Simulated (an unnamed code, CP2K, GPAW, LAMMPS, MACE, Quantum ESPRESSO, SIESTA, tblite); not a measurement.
# Amorphous Ge (61 atoms) in SIESTA

Aim: run amorphous Ge (61 atoms) in SIESTA and see how near its forces come to a plane-wave reference.

Calculated with SIESTA 5.4.2; the method is named at each step.

**1. The starting structure**

The cell holds 61 atoms: 61 Ge. Cell: a = 11.512 Å, b = 11.512 Å, c = 11.512 Å, α = 90.0°, β = 90.0°, γ = 90.0°. 61 atoms (61 Ge) placed at random at 4.82 g/cm³, melted at 3500 K for 10 ps at fixed volume with the Tersoff potential (Tersoff, Phys. Rev. B 39, 5566 (1989)). Quenched from 3500 K to 100 K at 5 K/ps and fixed volume, held 5 ps, then minimised at fixed cell.

The yardstick, on the same geometry:

* method: Kohn-Sham DFT, PBE, PAW, plane waves (unnamed code); cutoff 420 eV, Γ point, fermi-dirac smearing of 0.05 eV; PAW set soft_2
* r.m.s. force component: 0.2389 eV/Å
* longest force: 1.21 eV/Å
* pressure: 0.5764 GPa
* SCF cycles: 10
* time: 16 s on 8 threads of Arm Neoverse V1, shared host
* CPU time: 2 min

**2. PBE, DZP, shift 0.01 Ry, mesh 300 Ry**

Method: Kohn-Sham DFT, PBE, PseudoDojo 0.4.1 norm-conserving pseudopotentials (converted to PSML), numerical atomic orbitals (DZP), diagonalisation.

The .psml files are PseudoDojo norm-conserving potentials that we converted to this format, checked against plane waves on the same files for H, C, O, Si, Ge and Ca alone.

Contents of input.fdf:

```
SystemLabel cell
NumberOfAtoms 61
NumberOfSpecies 1
%block ChemicalSpeciesLabel
  1 32 Ge
%endblock ChemicalSpeciesLabel
LatticeConstant 1.0 Ang
%block LatticeVectors
  11.51210 0.00000 0.00000
  0.00000 11.51210 0.00000
  0.00000 0.00000 11.51210
%endblock LatticeVectors
PAO.BasisSize DZP
PAO.EnergyShift 0.01 Ry
XC.Functional GGA
XC.Authors PBE
MeshCutoff 300 Ry
%block kgrid_Monkhorst_Pack
  1 0 0 0.0
  0 1 0 0.0
  0 0 1 0.0
%endblock kgrid_Monkhorst_Pack
SolutionMethod diagon
OccupationFunction FD
ElectronicTemperature 580 K
SCF.Mixer.Method Pulay
SCF.Mixer.Weight 0.05
SCF.Mixer.History 8
SCF.Mix Hamiltonian
MaxSCFIterations 300
SCF.DM.Tolerance 1e-04
SCF.H.Tolerance 1.0e-3 eV
WriteForces T
Write.HirshfeldPop T
Write.VoronoiPop T
Write.DM F
Write.H F
XML.Write F
AtomicCoordinatesFormat Fractional
%block AtomicCoordinatesAndAtomicSpecies
  0.61375 0.27767 0.05761 1
  0.20804 0.95453 0.23365 1
  0.99885 0.97291 0.27892 1
  0.62929 0.26978 0.72823 1
  0.19287 0.96700 0.58210 1
  0.40559 0.48708 0.26146 1
  0.90153 0.17218 0.56666 1
  0.57874 0.22414 0.38823 1
  0.89280 0.69759 0.66155 1
  0.76708 0.43131 0.77615 1
  0.66442 0.14943 0.89674 1
  0.99766 0.18479 0.75885 1
  0.32267 0.11894 0.91490 1
  0.39387 0.68786 0.50384 1
  0.28000 0.30886 0.20601 1
  0.49004 0.86676 0.42429 1
  0.13914 0.53512 0.87851 1
  0.57803 0.43769 0.37355 1
  0.44020 0.66749 0.14591 1
  0.97592 0.38732 0.83240 1
  0.98782 0.98098 0.49261 1
  0.41400 0.79556 0.82418 1
  0.68478 0.14912 0.55931 1
  0.39748 0.30133 0.01673 1
  0.98806 0.17604 0.06397 1
  0.78031 0.72407 0.30180 1
  0.87524 0.07918 0.91094 1
  0.44784 0.39105 0.69421 1
  0.23591 0.58424 0.36741 1
  0.94185 0.38384 0.51444 1
  0.83189 0.82825 0.50072 1
  0.61359 0.86697 0.75694 1
  0.77401 0.75266 0.83857 1
  0.10113 0.45716 0.20910 1
  0.88316 0.16291 0.24540 1
  0.20800 0.13993 0.72060 1
  0.28616 0.30066 0.58620 1
  0.74841 0.44510 0.07318 1
  0.47304 0.62499 0.94000 1
  0.67120 0.14189 0.21070 1
  0.95478 0.38370 0.04318 1
  0.58250 0.80134 0.23987 1
  0.36213 0.21063 0.39795 1
  0.78529 0.52487 0.59044 1
  0.26854 0.77559 0.65966 1
  0.14253 0.46757 0.54279 1
  0.63215 0.95601 0.10107 1
  0.08264 0.64350 0.08080 1
  0.75353 0.50866 0.27661 1
  0.92182 0.37440 0.31003 1
  0.31925 0.00190 0.40871 1
  0.68258 0.57554 0.91488 1
  0.24044 0.73992 0.19283 1
  0.64852 0.93385 0.55868 1
  0.81677 0.88852 0.99920 1
  0.35384 0.46194 0.88019 1
[... 1 atom lines left out ...]
  0.92685 0.79876 0.15968 1
  0.19751 0.12596 0.09701 1
  0.50615 0.99373 0.91795 1
  0.10786 0.63201 0.68839 1
%endblock AtomicCoordinatesAndAtomicSpecies
```

Run with:

```
OMP_NUM_THREADS=1 siesta < input.fdf > output.txt
```

The log of the run:

```text
Version         : 5.4.2
reinit: System Name:
reinit: System Label: cell
initatom: Reading input for the pseudopotentials and atomic orbitals ----------
Species number:   1 Atomic number:   32 Label: Ge
Ground state valence configuration (from tables):   4s02  4p02  4d00  4f00
---- Processing specs for species: Ge
GGA--PBE XC_GGA_X_PBE--XC_GGA_C_PBE pb
Semicore shell(s) with 10 electrons included in the valence for Ge
Semicore shell(s): 3d
Fallback to non-perturbative polarization scheme for Ge
Please see the manual if this is not desired in principle
Ge pseudopotential only contains V_ls up to l=2 -- lmxkb reset.
Using PAO.SplitTailNorm
%block ChemicalSpeciesLabel
    1   32 Ge                      # Species index, atomic number, species label
%endblock ChemicalSpeciesLabel
%block PAO.Basis                 # Define Basis set
Ge                    4                    # Species label, number of l-shells
 n=4   0   2                         # n, l, Nzeta
   5.264      3.748
   1.000      1.000
 n=4   1   2                         # n, l, Nzeta
   6.996      5.083
   1.000      1.000
 n=3   2   1                         # n, l, Nzeta
   2.782
   1.000
 n=4   2   1                         # n, l, Nzeta
   6.996
   1.000
%endblock PAO.Basis
coor:   Atomic-coordinates input format  =     Fractional
siesta: System type = bulk
initatomlists: Number of atoms, orbitals, and projectors:     61  1098  1098
siesta: ******************** Simulation parameters ****************************
Total number of electrons:   854.000000
Total ionic charge:   854.000000
 Kpoints in:            1 . Kpoints trimmed:            1
siesta: k-grid: Number of k-points = 1
siesta: k-points from Monkhorst-Pack grid
siesta: k-cutoff (effective) =     5.756 Ang
siesta: k-point supercell and displacements
siesta: k-grid:     1     0     0      0.000
siesta: k-grid:     0     1     0      0.000
siesta: k-grid:     0     0     1      0.000
                     ====================================
                        Single-point calculation
                     ====================================
outcell: Unit cell vectors (Ang):
       11.512100    0.000000    0.000000
        0.000000   11.512100    0.000000
        0.000000    0.000000   11.512100
outcell: Cell vector modules (Ang)   :   11.512100   11.512100   11.512100
outcell: Cell angles (23,13,12) (deg):     90.0000     90.0000     90.0000
outcell: Cell volume (Ang**3)        :   1525.6807
Gamma-point calculation with multiply-connected orbital pairs
Gamma-point calculation with multiply-connected orbital pairs
Folding of H and S implicitly performed
Folding of H and S implicitly performed
new_DM -- step:     1
Initializing Density Matrix...
Attempting to read DM from file... Failed...
DM filled with atomic data:
InitMesh: MESH = 120 x 120 x 120 = 1728000
InitMesh: Mesh cutoff (required, used) =   300.000   300.300 Ry
stepf: Fermi-Dirac step function
        iscf     Eharris(eV)        E_KS(eV)     FreeEng(eV)     dDmax    Ef(eV) dHmax(eV)
   scf:    1  -148192.814038  -148176.763160  -148176.858966  0.656164 -3.679701  3.095957
   scf:    2  -148177.423276  -148177.109475  -148177.210180  0.012030 -3.695031  2.608509
   scf:    3  -148178.168665  -148177.732547  -148177.847400  0.036582 -3.743230  1.633368
   scf:    4  -148178.726301  -148178.310065  -148178.435492  0.078458 -3.843184  0.809591
   scf:    5  -148178.427818  -148178.377126  -148178.506037  0.015890 -3.862848  0.517165
   scf:    6  -148178.427060  -148178.408661  -148178.536977  0.013021 -3.877233  0.192569
   scf:    7  -148178.421692  -148178.416267  -148178.542197  0.002751 -3.874497  0.088645
   scf:    8  -148178.418894  -148178.418202  -148178.544237  0.002209 -3.868638  0.043116
   scf:    9  -148178.418769  -148178.418495  -148178.544370  0.000212 -3.867399  0.043141
   scf:   10  -148178.420123  -148178.419392  -148178.544783  0.001018 -3.861298  0.019135
   scf:   11  -148178.419545  -148178.419485  -148178.544872  0.000404 -3.858661  0.010384
   scf:   12  -148178.419474  -148178.419481  -148178.544889  0.000125 -3.858404  0.008781
   scf:   13  -148178.419455  -148178.419470  -148178.544908  0.000149 -3.858052  0.005291
   scf:   14  -148178.419553  -148178.419514  -148178.544920  0.000384 -3.857275  0.002000
   scf:   15  -148178.419514  -148178.419514  -148178.544921  0.000018 -3.857225  0.001701
   scf:   16  -148178.419469  -148178.419492  -148178.544923  0.000042 -3.857148  0.000860
SCF Convergence by DM+H criterion
max |DM_out - DM_in|         :     0.0000416223
max |H_out - H_in|      (eV) :     0.0008600736
SCF cycle converged after 16 iterations
Using DM_out to compute the final energy and forces
siesta: E_KS(eV) =          -148178.4195
siesta: E_KS - E_eggbox =   -148178.4195
siesta: Atomic forces (eV/Ang):
     1   -0.199043    0.488597   -0.068352
     2    0.061664   -0.217083   -0.305222
     3   -0.124404   -0.338912   -0.056926
     4   -0.279165    0.025343   -0.065050
     5   -0.232587   -0.031506    0.186760
     6   -0.442290    0.021466    0.005215
     7    0.163961    0.301213    0.023029
     8    0.135049    0.021187   -0.100404
     9    0.466640   -0.079378    0.257041
    10   -0.041388   -0.299338   -0.073144
    11    0.148269   -0.169917   -0.437055
    12   -0.129455   -0.416072    0.067919
[...]
57    0.477038    0.575084    0.229545
    58    0.462132    0.014373    0.036262
    59   -0.141232   -0.495385   -0.229825
    60    0.057947   -0.036620    0.325452
    61   -0.374263    0.332256   -0.082064
----------------------------------------
   Tot    0.000070   -0.002887    0.003950
----------------------------------------
   Max    1.077597
   Res    0.271995    sqrt( Sum f_i^2 / 3N )
----------------------------------------
   Max    1.077597    constrained
Stress tensor Voigt[x,y,z,yz,xz,xy] (kbar):       -0.71      -20.73      -47.70        8.08        2.88      -13.84
(Free)E + p*V (eV/cell)  -148156.5989
Target enthalpy (eV/cell)  -148178.5449
siesta: Program's energy decomposition (eV):
siesta: Ebs     =    -19442.368856
siesta: Eions   =    148294.852537
siesta: Ena     =      2900.040410
siesta: Ekin    =    111510.131491
siesta: Enl     =    -78326.775902
siesta: DEna    =       259.849397
siesta: DUscf   =         8.373874
siesta: Ex      =    -34329.460259
siesta: Ec      =     -1905.725966
siesta: Exc     =    -36235.186224
siesta: Eharris =   -148178.419469
siesta: Etot    =   -148178.419492
siesta: FreeEng =   -148178.544923
siesta: Final energy (eV):
siesta:  Band Struct. =  -19442.368856
siesta:       Kinetic =  111510.131491
siesta:       Hartree =   51147.684714
siesta:         Exch. =  -34329.460259
siesta:         Corr. =   -1905.725966
siesta:   Exch.-corr. =  -36235.186224
siesta:  Ion-electron = -209075.184709
siesta:       Ion-ion =  -65525.864763
siesta:         Total = -148178.419492
siesta:         Fermi =      -3.857148
siesta: Stress tensor (static) (eV/Ang**3):
siesta:    -0.000442   -0.008635    0.001795
siesta:    -0.008635   -0.012941    0.005045
siesta:     0.001795    0.005045   -0.029771
siesta: Cell volume =       1525.680728 Ang**3
siesta: Pressure (static):
siesta:                Solid            Molecule  Units
siesta:           0.00015667          0.00014304  Ry/Bohr**3
siesta:           0.01438444          0.01313312  eV/Ang**3
siesta:          23.04641172         21.04157217  kBar
    Orbital volume contribution        =          48.982196 eV
    (Free)E + p_basis*V_orbitals       =     -148129.562727 eV
    (Free)Eharris+ p_basis*V_orbitals  =     -148129.562705 eV
Hirshfeld Atomic Populations:
Atom #   charge [q] valence [e]  Species
     1    -0.010289   14.010289  Ge
     2    -0.022472   14.022472  Ge
     3    -0.000009   14.000009  Ge
     4    -0.008228   14.008228  Ge
     5     0.002167   13.997833  Ge
     6    -0.013409   14.013409  Ge
     7     0.002620   13.997380  Ge
     8     0.002929   13.997071  Ge
     9     0.006585   13.993415  Ge
    10    -0.011794   14.011794  Ge
    11    -0.003100   14.003100  Ge
    12    -0.010243   14.010243  Ge
[...]
--------------------
 Total     0.000062
Voronoi Atomic Populations:
Atom #   charge [q] valence [e]  Species
[...]
57     0.003859   13.996141  Ge
    58    -0.005725   14.005725  Ge
    59     0.035603   13.964397  Ge
    60    -0.019932   14.019932  Ge
    61    -0.003270   14.003270  Ge
--------------------
 Total     0.000065
```

Banners, paths, timers and routine set-up lines are dropped from the logs unmarked, and long logs keep their key lines alone; longer cuts are marked.

Compared with the plane-wave run:

- r.m.s. force component: 0.272 eV/Å
- r.m.s. difference of force components: 100.5 meV/Å
- longest difference of force vectors: 406.2 meV/Å
- force difference over r.m.s. force: 42.06 %
- slope of forces against the reference's: 1.06
- correlation of force components: 0.9307
- pressure: 2.305 GPa
- pressure difference: 1.728 GPa

This run lies far from the reference in forces at the same functional.

Local excerpt of 10 atoms (numbers count through the whole input) about Ge6, picked at random; x, y, z are measured from there.

```csv
atom,x,y,z,distance (Å),bonds,Hirshfeld charge (e),Fx,Fy,Fz (eV/Å)
Ge6,0.00,0.00,0.00,0.00,4,-0.01,-0.44,0.02,0.01
Ge18,1.99,-0.57,1.29,2.43,4,-0.03,0.19,-0.13,0.16
Ge19,0.40,2.08,-1.33,2.50,4,0.00,-0.08,-0.07,0.27
Ge29,-1.95,1.12,1.22,2.56,5,-0.02,0.58,0.27,0.45
Ge15,-1.45,-2.05,-0.64,2.59,5,0.01,0.04,0.37,0.22
Ge24,-0.09,-2.14,-2.82,3.54,4,0.01,0.35,-0.12,0.16
Ge53,-1.90,2.91,-0.79,3.57,4,0.01,0.07,0.21,0.11
Ge34,-3.50,-0.34,-0.60,3.57,5,0.01,-0.29,-0.39,-0.62
Ge43,-0.50,-3.18,1.57,3.58,4,0.01,-0.15,0.34,-0.18
Ge14,-0.13,2.31,2.79,3.63,4,0.00,0.07,-0.09,-0.15
```

Forces lie 42 % from the reference's.

**3. PBE, SZ, shift 0.01 Ry, mesh 300 Ry**

Method: Kohn-Sham DFT, PBE, PseudoDojo 0.4.1 norm-conserving pseudopotentials (converted to PSML), numerical atomic orbitals (SZ), diagonalisation.

Changes to input.fdf since step 2:

```diff
@@ -12,3 +12,3 @@
 %endblock LatticeVectors
-PAO.BasisSize DZP
+PAO.BasisSize SZ
 PAO.EnergyShift 0.01 Ry
```

The log of the run:

```text
Version         : 5.4.2
reinit: System Name:
reinit: System Label: cell
initatom: Reading input for the pseudopotentials and atomic orbitals ----------
Species number:   1 Atomic number:   32 Label: Ge
Ground state valence configuration (from tables):   4s02  4p02  4d00  4f00
---- Processing specs for species: Ge
GGA--PBE XC_GGA_X_PBE--XC_GGA_C_PBE pb
[... lines left out ...]
        iscf     Eharris(eV)        E_KS(eV)     FreeEng(eV)     dDmax    Ef(eV) dHmax(eV)
[... lines left out ...]
SCF Convergence by DM+H criterion
[... lines left out ...]
SCF cycle converged after 17 iterations
[... lines left out ...]
   Max    1.188765
[... lines left out ...]
   Max    1.188765    constrained
Stress tensor Voigt[x,y,z,yz,xz,xy] (kbar):      -27.73      -51.91      -82.94       12.44        3.47      -17.49
[... lines left out ...]
siesta: FreeEng =   -148125.666929
[... lines left out ...]
siesta:         Fermi =      -3.765994
[... lines left out ...]
siesta:    -0.010913   -0.032399    0.007766
siesta:     0.002163    0.007766   -0.051765
siesta: Cell volume =       1525.680728 Ang**3
siesta: Pressure (static):
siesta:                Solid            Molecule  Units
siesta:           0.00036838          0.00034621  Ry/Bohr**3
siesta:           0.03382317          0.03178749  eV/Ang**3
siesta:          54.19069648         50.92916995  kBar
    Orbital volume contribution        =          24.100273 eV
    (Free)E + p_basis*V_orbitals       =     -148101.566655 eV
    (Free)Eharris+ p_basis*V_orbitals  =     -148101.566665 eV
Hirshfeld Atomic Populations:
Atom #   charge [q] valence [e]  Species
     1    -0.019564   14.019564  Ge
     2    -0.017123   14.017123  Ge
     3    -0.003793   14.003793  Ge
[...]
--------------------
 Total    -0.000017
Voronoi Atomic Populations:
Atom #   charge [q] valence [e]  Species
[...]
60    -0.011465   14.011465  Ge
    61     0.002800   13.997200  Ge
--------------------
 Total    -0.000015
```

Numbers from this run, and their distance from the reference:

| Item | Value |
| --- | --- |
| r.m.s. force component | 0.362 eV/Å |
| r.m.s. difference of force components | 207.6 meV/Å |
| longest difference of force vectors | 805.3 meV/Å |
| force difference over r.m.s. force | 86.89 % |
| slope of forces against the reference's | 1.27 |
| correlation of force components | 0.8384 |
| pressure | 5.419 GPa |
| pressure difference | 4.843 GPa |

This is a coarse setting, run to see what it loses.

Against the first run (42 %), the force difference from the reference is 87 %, with 549 basis functions against 1098: the smaller basis costs accuracy.

**4. PBE, DZ, shift 0.01 Ry, mesh 300 Ry**

Method: Kohn-Sham DFT, PBE, PseudoDojo 0.4.1 norm-conserving pseudopotentials (converted to PSML), numerical atomic orbitals (DZ), diagonalisation.

Changes to input.fdf since step 3:

```diff
@@ -12,3 +12,3 @@
 %endblock LatticeVectors
-PAO.BasisSize SZ
+PAO.BasisSize DZ
 PAO.EnergyShift 0.01 Ry
```

The log of the run:

```text
Version         : 5.4.2
reinit: System Name:
reinit: System Label: cell
initatom: Reading input for the pseudopotentials and atomic orbitals ----------
Species number:   1 Atomic number:   32 Label: Ge
Ground state valence configuration (from tables):   4s02  4p02  4d00  4f00
---- Processing specs for species: Ge
GGA--PBE XC_GGA_X_PBE--XC_GGA_C_PBE pb
Semicore shell(s) with 10 electrons included in the valence for Ge
Semicore shell(s): 3d
Ge pseudopotential only contains V_ls up to l=2 -- lmxkb reset.
Using PAO.SplitTailNorm
%block ChemicalSpeciesLabel
    1   32 Ge                      # Species index, atomic number, species label
%endblock ChemicalSpeciesLabel
%block PAO.Basis                 # Define Basis set
[... lines left out ...]
Total number of electrons:   854.000000
[... lines left out ...]
stepf: Fermi-Dirac step function
        iscf     Eharris(eV)        E_KS(eV)     FreeEng(eV)     dDmax    Ef(eV) dHmax(eV)
[... lines left out ...]
SCF Convergence by DM+H criterion
[... lines left out ...]
SCF cycle converged after 16 iterations
[... lines left out ...]
   Max    1.080637
[... lines left out ...]
   Max    1.080637    constrained
Stress tensor Voigt[x,y,z,yz,xz,xy] (kbar):       17.19       -4.81      -32.60        9.69        3.39      -15.59
[... lines left out ...]
siesta: Program's energy decomposition (eV):
siesta: Ebs     =    -19098.955791
siesta: Eions   =    148294.852537
siesta: Ena     =      2900.040410
siesta: Ekin    =    112077.272138
siesta: Enl     =    -78715.888809
siesta: DEna    =       179.391028
siesta: DUscf   =         4.736055
siesta: Ex      =    -34395.163619
siesta: Ec      =     -1906.827085
siesta: Exc     =    -36301.990704
siesta: Eharris =   -148151.292411
siesta: Etot    =   -148151.292419
siesta: FreeEng =   -148151.417923
siesta: Final energy (eV):
siesta:  Band Struct. =  -19098.955791
siesta:       Kinetic =  112077.272138
siesta:       Hartree =   51473.288105
siesta:         Exch. =  -34395.163619
siesta:         Corr. =   -1906.827085
siesta:   Exch.-corr. =  -36301.990704
siesta:  Ion-electron = -209873.997195
siesta:       Ion-ion =  -65525.864763
siesta:         Total = -148151.292419
siesta:         Fermi =      -3.734864
siesta: Stress tensor (static) (eV/Ang**3):
siesta:     0.010727   -0.009728    0.002114
siesta:    -0.009728   -0.003004    0.006047
siesta:     0.002115    0.006048   -0.020350
siesta: Cell volume =       1525.680728 Ang**3
siesta: Pressure (static):
siesta:                Solid            Molecule  Units
siesta:           0.00004584          0.00004784  Ry/Bohr**3
siesta:           0.00420877          0.00439227  eV/Ang**3
siesta:           6.74319737          7.03718990  kBar
    Orbital volume contribution        =          32.794952 eV
    (Free)E + p_basis*V_orbitals       =     -148118.622971 eV
    (Free)Eharris+ p_basis*V_orbitals  =     -148118.622962 eV
Hirshfeld Atomic Populations:
Atom #   charge [q] valence [e]  Species
     1    -0.014119   14.014119  Ge
     2    -0.021335   14.021335  Ge
     3     0.000399   13.999601  Ge
[...]
--------------------
 Total     0.000007
Voronoi Atomic Populations:
Atom #   charge [q] valence [e]  Species
[...]
60    -0.017592   14.017592  Ge
    61     0.001103   13.998897  Ge
--------------------
 Total     0.000010
```

Against the reference:

```
r.m.s. force component                  : 0.2536 eV/Å
r.m.s. difference of force components   : 72.05 meV/Å
longest difference of force vectors     : 292.2 meV/Å
force difference over r.m.s. force      : 30.15 %
slope of forces against the reference's : 1.018
correlation of force components         : 0.9589
pressure                                : 0.6744 GPa
pressure difference                     : 0.098 GPa
```

This is a coarse setting, run to see what it loses.

Against the first run (42 %), the force difference from the reference is 30 %, with 793 basis functions against 1098: size alone doesn't set the difference here.

[end of part 1 of 2]

[Also dropped from logs without a mark: logging warnings of Python, and SIESTA's first energy breakdown and zero terms.]

[Logs are printed without paths, hosts, clocks, repeated set-up lines and the standing remarks that a program may print on its own settings, such as how far it seeks lower states.]

[Hosts, paths, dates, database ids (printed as entryN), source tags and the programs' standing remarks are cut or masked in the printed files.]

[This study's Quantum ESPRESSO runs used version 7.5.]
